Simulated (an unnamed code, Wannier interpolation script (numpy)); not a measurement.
# Strain and the Hall conductivities of NbRe

Aim: follow the Hall conductivities of NbRe as the cell is strained.

Main program and level: unnamed code; LDA, plane waves, spinors with spin–orbit coupling; Wannier interpolation.

**1. Starting point**

Symmetry: Cmmm, No. 65, orthorhombic system. The conventional cell has a = 3.187 Å, b = 4.523 Å, c = 4.530 Å, α = 90.00°, β = 90.00°, γ = 90.00°. Nb has 4 Nb at 2.77 Å and 4 Re at 2.77 Å nearest. Nearest to Re lie 4 Re at 2.77 Å and 4 Nb at 2.77 Å. Farther neighbours are not listed.

The cell is taken from the Materials Project. The cell comes from a database of computed structures and need not be a phase that has been made.

**2. The state with spin–orbit coupling, the unnamed code**

Without spin–orbit coupling the spin Hall conductivity of a non-magnetic crystal vanishes, so the run uses two-component states. It also sets the energy scale for the windows of the Wannier step. A path through the zone is solved too, as a test for the model.

Input file input.yaml:

```yaml
crystal:
  lattice:
    - [1.59335444, -2.2616819589, 0.0]
    - [1.59335444, 2.2616819589, 0.0]
    - [0.0, 0.0, 4.5302929985]
  atoms:
    - { symbol: Nb, position: [0.0, 0.0, 0.0] }
    - { symbol: Re, position: [0.5, 0.5, 0.5] }
kpoints:
  mp_grid: { grid: [8, 8, 5] }
  band_path:
    path:
      - [0.0, 0.0, 0.0]
      - [-0.5, 0.5, 0.0]
      - [-0.3740799846, 0.6259200154, 0.0]
      - [0.3740799846, 0.3740799846, 0.0]
      - [0.0, 0.0, 0.0]
      - [0.0, 0.0, 0.5]
    npoints: 15
scf:
  occupations: { method: fermi_dirac, width: 0.05 }
  n_extra_bands: 26
  max_iter: 120
hamiltonian:
  xc: lda
magnetization:
  noncollinear: true
  spin_orbit: true
output:
  write_bands: true
  eigenvalues: true
checkpoint:
  write: ck
```

On the command line:

```
$ dft run input.yaml --threads 2 --pin off --max-ram 5120MiB --backend cpu --events-out ev --progress --plain --runs-dir out
```

Numbers of over 12 decimals in the logs are rounded to 6 here.

Log:

```text
scf.n_extra_bands = 26 over 28 filled bands (N_el = 28.0): the run solves 54 bands
Engine: dft, aarch64-unknown-linux-gnu
Pseudopotentials: kind: paw_fr
Pseudopotential: Nb, paw_fr, valence charge 13, recommended cutoff 420 eV (normal), Nb.paw#standard-fr
Pseudopotential: Re, paw_fr, valence charge 15, recommended cutoff 420 eV (normal), Re.paw#standard-fr
Functional definition: SPW92
[...]
k-point 0: bands = [... 24 lower, 19.5251, 19.5251, 19.9302, 19.9302, 21.8981, 21.8981, 21.9488, 21.9488, ... 22 higher]
  k-point 1: bands = [... 24 lower, 19.6316, 19.6316, 19.9417, 19.9417, 20.7280, 20.7280, 21.7702, 21.7702, ... 22 higher]
  k-point 2: bands = [... 24 lower, 19.3164, 19.3164, 19.7268, 19.7268, 20.8630, 20.8630, 21.2584, 21.2584, ... 22 higher]
  k-point 62: bands = [... 24 lower, 18.9833, 18.9833, 20.4619, 20.4619, 21.4638, 21.4638, 22.3149, 22.3149, ... 22 higher]
[key lines of the parts left out:]
SCF converged after 8 iterations
Magnetization: |M| = 0.0000 μB,  M = (+0.0000, +0.0000, +0.0000) μB
Free energy (F): -15077.293214 eV
Fermi energy:    20.763744 eV
```

It took 15 s on 2 threads of Arm Neoverse V2, shared host; peak memory 0.52 GiB; 30 s of CPU time.

Read from the output:

| Item | Value |
| --- | --- |
| Fermi energy | 20.76 eV |

The run, held to time reversal, converged; its Fermi energy lies at 20.76 eV on this program's zero.

**3. The Wannier set**

The dense sums are done on a tight-binding model made from this coarse mesh. The frozen window covers the Fermi energy, where the model has to be best; the outer window reaches high to give the trial orbitals states to project on.

Trial orbitals: Nb 5s, Nb 5p, Nb 4d, Re 6s, Re 6p and Re 5d (36 spinor functions). The windows are counted from the Fermi energy of the run before: outer to 38.7 eV above it, frozen to 3.0 eV.

input.yaml, the sections that differ from step 2:

```yaml
kpoints:
  mp_grid: { grid: [8, 8, 5] }
checkpoint:
  read: ck
output:
  wannier:
    kmesh: [5, 5, 3]
    projections:
      - { species: Nb, l: s, shell: 5 }
      - { species: Nb, l: p, shell: 5 }
      - { species: Nb, l: d, shell: 4 }
      - { species: Re, l: s, shell: 6 }
      - { species: Re, l: p, shell: 6 }
      - { species: Re, l: d, shell: 5 }
    seedname: w
    disentanglement:
      window: [12.11, 59.42]
      frozen_window: [12.11, 23.76]
      conv_tol: 1.0e-07
      mix: 0.5
    minimise: true
    conv_tol: 1.0e-05
    max_iter: 1500
    write_tb: true
# crystal, scf, hamiltonian, magnetization: as in step 2
```

Log:

```text
Nb: the file doesn't list 5p, so it is added from the neutral free atom; the dataset's partial waves leave at most 1.7e-3 of an orbital's norm unspanned inside its sphere
Re: the file doesn't list 6p, so it is added from the neutral free atom; the dataset's partial waves leave at most 3.3e-3 of an orbital's norm unspanned inside its sphere
[...]
Crystal: 2 atoms, lattice volume = 32.651 Å³
[...]
k-point 2: bands = [... 24 lower, 19.3164, 19.3164, 19.7268, 19.7268, 20.8630, 20.8630, 21.2584, 21.2584, ... 22 higher]
  k-point 62: bands = [... 24 lower, 18.9833, 18.9833, 20.4619, 20.4619, 21.4638, 21.4638, 22.3148, 22.3148, ... 22 higher]
Wannier search: line search 1 of at most 1500: gauge-dependent spread (as the search counts it) 21.2116624 Å², largest recent change 8.6e0 Å² and fall left 1.3e-1 Å² against conv_tol 1.0e-5 Å², 0 stops escaped
[key lines of the parts left out:]
SCF converged after 2 iterations
Magnetization: |M| = 0.0000 μB,  M = (+0.0000, +0.0000, +0.0000) μB
Free energy (F): -15077.293214 eV
Fermi energy:    20.763738 eV
```

Wall time 53 s (2 threads); peak memory 0.77 GiB; 1.7 min of CPU time.

Read from the output:

```yaml
gauge_invariant_spread: 33.56 Å²
total_spread: 39.92 Å²
line_searches_of_the_spread: 35
subspace_iterations: 434
mean_miss_of_frozen_states_between_mesh_points: 0.007600 eV
```

**4. Sums over the zone**

Now the model is summed over the zone. Several meshes show the convergence; the finer ones use the symmetry of the state to skip equivalent points.

A script picks the subspace from the projections, lowers the spread by a short descent, and takes spin and orbital operators from the orthonormalised projections. Pairs of states closer than 0.02 eV are damped in the spin and orbital sums (the key broadening serves the optics alone). Meshes are rounded to multiples of the Wannier mesh, and the results are averaged over the point group, which imposes its zeros and equalities. The tops of the windows are set anew from the energies on the Wannier mesh. The key l_leaves_out drops the listed p shells from the orbital operator. 

Input file berry.in:

```
seed = w
model = projections
fermi_energy = 20.76374
temperature = 300
threads = 2
electrons = 12
meshes = 15 15 9  30 30 18  50 50 30
reduce_mesh = true
outer_window = 12.11 57.43
frozen_window = 12.11 23.76
subspace_iterations = 15
spread_steps = 150
start = atomic
l_leaves_out = 2 5  # p shells of the metals
broadening = 0.05
bands_file = bands.tsv
path = 0 0 0  -0.5 0.5 0  -0.37407998 0.62592002 0  0.37407998 0.37407998 0  0 0 0  0 0 0.5
check_window = 1.5
```

On the command line:

```
$ python berry.py berry.in
```

Log:

```text
Wannier interpolation of Berry-phase quantities

 bands 86, functions 36, k-points 75 (5 5 3), neighbours 8
 states in the outer window: 60 to 68; frozen: 16 to 20
 subspace: Omega_I = 34.8233 A^2 after 15 iterations; least singular value of the projections 3.62e-02; spread descent 150 steps; share on the trial orbitals 0.9883
 total spread 42.2342 A^2
   n      centre (A)                     spread (A^2)
   1   -0.0003   -0.6255    0.6158     1.3282
   2   -0.8593   -0.0007   -0.0002     1.3212
   3    0.0004   -0.6240   -0.6172     1.3276
   4   -0.0004    0.6167    0.6225     1.3318
   5   -0.8594    0.0001   -0.0004     1.3205
   6    0.8599    0.0003    0.0001     1.3190
[...]
sums are averaged over 16 operations of the point group (8 with time reversal)
 Fermi level of the model for 12 electrons at 300 K: 20.8030 eV (+39 meV from the typed one)

 bands on the path within 1.5 eV of the Fermi level: miss against the run's own, r.m.s. 31.6 meV, largest 123 meV (880 levels)
 model ready after 21 s

 anomalous Hall conductivity at the Fermi level (S/cm)
   mesh            T = 0: yz          zx          xy    |  T: yz          zx          xy       seconds   points summed
   15   15    9          0.0         0.0         0.0  |         0.0         0.0         0.0       2.8      2025
   30   30   18          0.0         0.0         0.0  |         0.0         0.0         0.0       5.0      3900
   50   50   30          0.0         0.0         0.0  |         0.0         0.0         0.0      17.7     13950
 mesh 15 15 9: spin Hall z:xy x:yz y:zx    -213.3    -393.9    -315.9; orbital    4176.0    3514.8    4954.4; Nernst   0.000   0.000   0.000
 mesh 30 30 18: spin Hall z:xy x:yz y:zx    -216.5    -375.0    -310.7; orbital    4150.2    3434.8    4995.0; Nernst   0.000   0.000   0.000
 mesh 50 50 30: spin Hall z:xy x:yz y:zx    -215.3    -381.8    -293.9; orbital    4169.6    3429.3    4995.4; Nernst   0.000   0.000   0.000
 largest part removed by the averaging on the shifted mesh 15 15 9 (noise of model and mesh): ahc 3, shc 60, ohc 137

 at the Fermi level, T = 300 K: states below 12.004, density of states 1.116 /eV a cell
[...]
plasma energies xx yy zz (eV):    6.499    6.853    7.297
[...]
spin Hall conductivity ((hbar/e) S/cm); rows current, columns field
   x         0.0        0.0        0.0
             0.0        0.0     -381.8
             0.0      352.1        0.0
   y         0.0        0.0      375.2
             0.0        0.0        0.0
          -293.9        0.0        0.0
   z         0.0     -215.3        0.0
           284.7        0.0        0.0
             0.0        0.0        0.0
 orbital (atom-centred) Hall conductivity ((hbar/e) S/cm); rows current, columns field
   x         0.0        0.0        0.0
             0.0        0.0     3429.3
             0.0    -4948.7        0.0
   y         0.0        0.0    -4643.4
             0.0        0.0        0.0
          4995.4        0.0        0.0
   z         0.0     4169.6        0.0
         -4595.6        0.0        0.0
             0.0        0.0        0.0
[...]
done after 46 s
```

The job ended after 46 s (2 threads; peak memory 0.43 GiB).

Counting electrons on the dense mesh moves the Fermi energy by +39 meV from the typed one; the mesh and smearing of the self-consistent run and the miss of the model all enter. All sums of the script use the moved value.

The model follows the run's bands within 1.5 eV of the Fermi energy to 32 meV r.m.s. and 123 meV at worst, inside the 50 and 400 meV that were set as limits.

On the meshes from coarse to fine the spin Hall component z:xy at 300 K reads -213, -216 and -215 (hbar/e) S/cm. The last step changes it by under 1 %, so at the Fermi energy the sum has settled for this model.

T = 300 K, mesh [50, 50, 30]. The spin Hall conductivity by shift of the Fermi energy, zero at the neutral filling; values in (hbar/e) S/cm:

| shift of the Fermi energy (eV) | z:xy | x:yz | y:zx |
| --- | --- | --- | --- |
| -1.50 | -406 | -48.8 | -217 |
| -1.35 | -295 | -328 | -539 |
| -1.20 | -320 | -559 | -511 |
| -1.05 | -461 | -548 | -693 |
| -0.95 | -518 | -568 | -769 |
| -0.80 | -563 | -533 | -774 |
| -0.65 | -411 | -301 | -503 |
| -0.50 | -409 | -245 | -340 |
| -0.35 | -529 | -311 | -286 |
| -0.20 | -348 | -374 | -311 |
| -0.05 | -234 | -381 | -299 |
| 0.00 | -215 | -382 | -294 |
| 0.05 | -202 | -382 | -296 |
| 0.20 | -202 | -355 | -322 |
| 0.35 | -312 | -260 | -367 |
| 0.50 | -0.1 | -107 | -252 |
| 0.65 | -83.9 | -36.6 | -155 |
| 0.80 | -23.5 | 59.5 | -64.2 |
| 0.95 | 84.3 | 170 | 40.4 |
| 1.05 | 194 | 297 | 182 |
| 1.20 | 295 | 370 | 484 |
| 1.35 | 167 | 356 | 522 |
| 1.50 | 186 | 273 | 496 |

**5. SCF on spinors, the unnamed code**

The cell is changed (volume strain +0.030, counted from the unstrained cell), and the chain is run anew.

The cell differs from the one that the last finished run ended in (a 2.767 → 2.794 Å, b 2.767 → 2.794 Å, c 4.530 → 4.575 Å).

input.yaml, the sections that differ from step 3:

```yaml
crystal:
  lattice:
    - [1.60913125, -2.28407631, 0.0]
    - [1.60913125, 2.28407631, 0.0]
    - [0.0, 0.0, 4.5751503]
  atoms:
    - { symbol: Nb, position: [0.0, 0.0, 0.0] }
    - { symbol: Re, position: [0.5, 0.5, 0.5] }
kpoints:
  mp_grid: { grid: [8, 8, 5] }
  band_path:
    path:
      - [0.0, 0.0, 0.0]
      - [-0.5, 0.5, 0.0]
      - [-0.3740799838, 0.6259200162, 0.0]
      - [0.3740799838, 0.3740799838, 0.0]
      - [0.0, 0.0, 0.0]
      - [0.0, 0.0, 0.5]
    npoints: 15
output:
  write_bands: true
  eigenvalues: true
checkpoint:
  write: ck
# scf, hamiltonian, magnetization: as in step 3
```

On the command line:

```
$ dft run input.yaml --threads 2 --pin off --max-ram 5120MiB --backend cpu --events-out ev --progress --plain --runs-dir out
```

Log:

```text
[...]
Crystal: 2 atoms, lattice volume = 33.631 Å³
Basis set: ecut = 420 eV, 649 PW (Γ)
Bands: 54, of which v1, the nominal top of the filled ones, is band 28 counted from 1 (27 counted from 0)
Symmetry: 8 space group operations + 8 with time reversal
[...]
k-points: 63 of 320
Projection manifold: j_resolved (fully-relativistic pseudo-atomic orbitals)
[...]
k-point 0: bands = [... 24 lower, 18.8667, 18.8667, 19.2664, 19.2664, 21.1390, 21.1390, 21.1443, 21.1443, ... 22 higher]
  k-point 1: bands = [... 24 lower, 18.9727, 18.9727, 19.2714, 19.2714, 19.9714, 19.9714, 21.0176, 21.0176, ... 22 higher]
  k-point 2: bands = [... 24 lower, 18.6799, 18.6799, 19.0605, 19.0605, 20.1423, 20.1423, 20.5308, 20.5308, ... 22 higher]
  k-point 62: bands = [... 24 lower, 18.3401, 18.3401, 19.7640, 19.7640, 20.7441, 20.7441, 21.5646, 21.5646, ... 22 higher]
[key lines of the parts left out:]
SCF converged after 8 iterations
Magnetization: |M| = 0.0000 μB,  M = (+0.0000, +0.0000, +0.0000) μB
Free energy (F): -15077.196840 eV
Fermi energy:    20.046273 eV
```

It took 15 s on 2 threads; peak memory 0.53 GiB.

This step gave:

| Property | Result |
| --- | --- |
| Fermi energy | 20.05 eV |

The run, held to time reversal, converged; its Fermi energy lies at 20.05 eV on this program's zero.

**6. Overlaps and projections**

The Wannier step is made anew for this run.

Trial orbitals: Nb 5s, Nb 5p, Nb 4d, Re 6s, Re 6p and Re 5d (36 spinor functions). The windows are counted from the Fermi energy of the run before: outer to 37.9 eV above it, frozen to 3.0 eV.

input.yaml, the sections that differ from step 5:

```yaml
kpoints:
  mp_grid: { grid: [8, 8, 5] }
checkpoint:
  read: ck
output:
  wannier:
    kmesh: [5, 5, 3]
    projections:
      - { species: Nb, l: s, shell: 5 }
      - { species: Nb, l: p, shell: 5 }
      - { species: Nb, l: d, shell: 4 }
      - { species: Re, l: s, shell: 6 }
      - { species: Re, l: p, shell: 6 }
      - { species: Re, l: d, shell: 5 }
    seedname: w
    disentanglement: { window: [11.56, 57.95], frozen_window: [11.56, 23.05] }
# crystal, scf, hamiltonian, magnetization: as in step 5
```

Log:

```text
[...]
Crystal: 2 atoms, lattice volume = 33.631 Å³
Basis set: ecut = 420 eV, 649 PW (Γ)
Bands: 54, of which v1, the nominal top of the filled ones, is band 28 counted from 1 (27 counted from 0)
Symmetry: 8 space group operations + 8 with time reversal
[...]
k-points: 63 of 320
Projection manifold: j_resolved (fully-relativistic pseudo-atomic orbitals)
[...]
k-point 0: bands = [... 24 lower, 18.8667, 18.8667, 19.2663, 19.2663, 21.1390, 21.1390, 21.1443, 21.1443, ... 22 higher]
  k-point 1: bands = [... 24 lower, 18.9727, 18.9727, 19.2714, 19.2714, 19.9714, 19.9714, 21.0177, 21.0177, ... 22 higher]
  k-point 2: bands = [... 24 lower, 18.6798, 18.6798, 19.0605, 19.0605, 20.1423, 20.1423, 20.5308, 20.5308, ... 22 higher]
  k-point 62: bands = [... 24 lower, 18.3402, 18.3402, 19.7640, 19.7640, 20.7440, 20.7440, 21.5646, 21.5646, ... 22 higher]
[key lines of the parts left out:]
SCF converged after 2 iterations
Magnetization: |M| = 0.0000 μB,  M = (+0.0000, +0.0000, +0.0000) μB
Free energy (F): -15077.196840 eV
Fermi energy:    20.046266 eV
```

It took 39 s on 2 threads; peak memory 0.77 GiB.

The run wrote the overlaps, projections and energies for the next step.

**7. Berry-phase sums**

The script again builds its own model from the overlaps and sums it.

Input file berry.in:

```
seed = w
model = projections
fermi_energy = 20.04627
temperature = 300
threads = 2
electrons = 12
meshes = 15 15 9  30 30 18  45 45 27
reduce_mesh = true
outer_window = 11.56 55.99
frozen_window = 11.56 23.05
subspace_iterations = 15
spread_steps = 150
start = atomic
l_leaves_out = 2 5  # p shells of the metals
broadening = 0.05
bands_file = bands.tsv
path = 0 0 0  -0.5 0.5 0  -0.37407998 0.62592002 0  0.37407998 0.37407998 0  0 0 0  0 0 0.5
check_window = 1.5
```

On the command line:

```
$ python berry.py berry.in
```

Log:

```text
Wannier interpolation of Berry-phase quantities

 bands 86, functions 36, k-points 75 (5 5 3), neighbours 8
 states in the outer window: 60 to 68; frozen: 16 to 22
 subspace: Omega_I = 35.0753 A^2 after 15 iterations; least singular value of the projections 3.83e-02; spread descent 150 steps; share on the trial orbitals 0.9885
 total spread 42.5640 A^2
   n      centre (A)                     spread (A^2)
   1   -0.8638    0.0003   -0.0001     1.3313
   2   -0.8636    0.0003   -0.0002     1.3317
   3    0.0003    0.6269    0.6186     1.3395
   4    0.0000    0.6260    0.6206     1.3399
   5    0.8631    0.0002   -0.0002     1.3314
   6    0.8631    0.0000    0.0002     1.3307
[...]
sums are averaged over 16 operations of the point group (8 with time reversal)
 Fermi level of the model for 12 electrons at 300 K: 20.0897 eV (+43 meV from the typed one)

 bands on the path within 1.5 eV of the Fermi level: miss against the run's own, r.m.s. 30.3 meV, largest 120 meV (910 levels)
 model ready after 21 s

 anomalous Hall conductivity at the Fermi level (S/cm)
   mesh            T = 0: yz          zx          xy    |  T: yz          zx          xy       seconds   points summed
   15   15    9          0.0         0.0         0.0  |         0.0         0.0         0.0       3.6      2025
   30   30   18          0.0         0.0         0.0  |         0.0         0.0         0.0       5.2      3900
   45   45   27          0.0         0.0         0.0  |         0.0         0.0         0.0      12.0      9375
 mesh 15 15 9: spin Hall z:xy x:yz y:zx    -231.9    -392.2    -301.9; orbital    4086.8    3449.3    4873.0; Nernst   0.000   0.000   0.000
 mesh 30 30 18: spin Hall z:xy x:yz y:zx    -228.8    -392.1    -313.7; orbital    4078.1    3383.9    4921.8; Nernst   0.000   0.000   0.000
 mesh 45 45 27: spin Hall z:xy x:yz y:zx    -224.1    -394.8    -305.0; orbital    4092.4    3373.4    4915.1; Nernst   0.000   0.000   0.000
 largest part removed by the averaging on the shifted mesh 15 15 9 (noise of model and mesh): ahc 2, shc 65, ohc 133

 at the Fermi level, T = 300 K: states below 12.003, density of states 1.171 /eV a cell
[...]
plasma energies xx yy zz (eV):    6.612    7.242    6.774
[...]
spin Hall conductivity ((hbar/e) S/cm); rows current, columns field
   x         0.0        0.0        0.0
             0.0        0.0     -394.8
             0.0      362.4        0.0
   y         0.0        0.0      376.8
             0.0        0.0        0.0
          -305.0        0.0        0.0
   z         0.0     -224.1        0.0
           293.6        0.0        0.0
             0.0        0.0        0.0
 orbital (atom-centred) Hall conductivity ((hbar/e) S/cm); rows current, columns field
   x         0.0        0.0        0.0
             0.0        0.0     3373.4
             0.0    -4859.1        0.0
   y         0.0        0.0    -4543.7
             0.0        0.0        0.0
          4915.1        0.0        0.0
   z         0.0     4092.4        0.0
         -4509.3        0.0        0.0
             0.0        0.0        0.0
[...]
done after 41 s
```

Elapsed: 42 s, on 2 threads; peak memory 0.41 GiB; 65 s of CPU time.

Counting electrons on the dense mesh moves the Fermi energy by +43 meV from the typed one; the mesh and smearing of the self-consistent run and the miss of the model all enter. All sums of the script use the moved value.

The model follows the run's bands within 1.5 eV of the Fermi energy to 30 meV r.m.s. and 120 meV at worst, inside the 50 and 400 meV that were set as limits.

On the meshes from coarse to fine the spin Hall component z:xy at 300 K reads -232, -229 and -224 (hbar/e) S/cm. The last step changes it by about 2 %, in the same direction as the step before and not much less, so it is still drifting.

(Part 1 of 2 ends here.)

[Logs and program files are shortened in this print: banners, set-up blocks, solver, clock and traceback lines can be left out without a mark of their own.]

[Logs are printed without paths, hosts, clocks, repeated set-up lines and the standing remarks that a program may print on its own settings, such as how far it seeks lower states.]

[Hosts, paths, dates, database ids (printed as entryN), source tags and the programs' standing remarks are cut or masked in the printed files.]

[Where a cell is said to come from a database of computed structures, the database is the Materials Project.]

[Lattice constants of own cells that a recipe calls measured were typed without a cited source.]
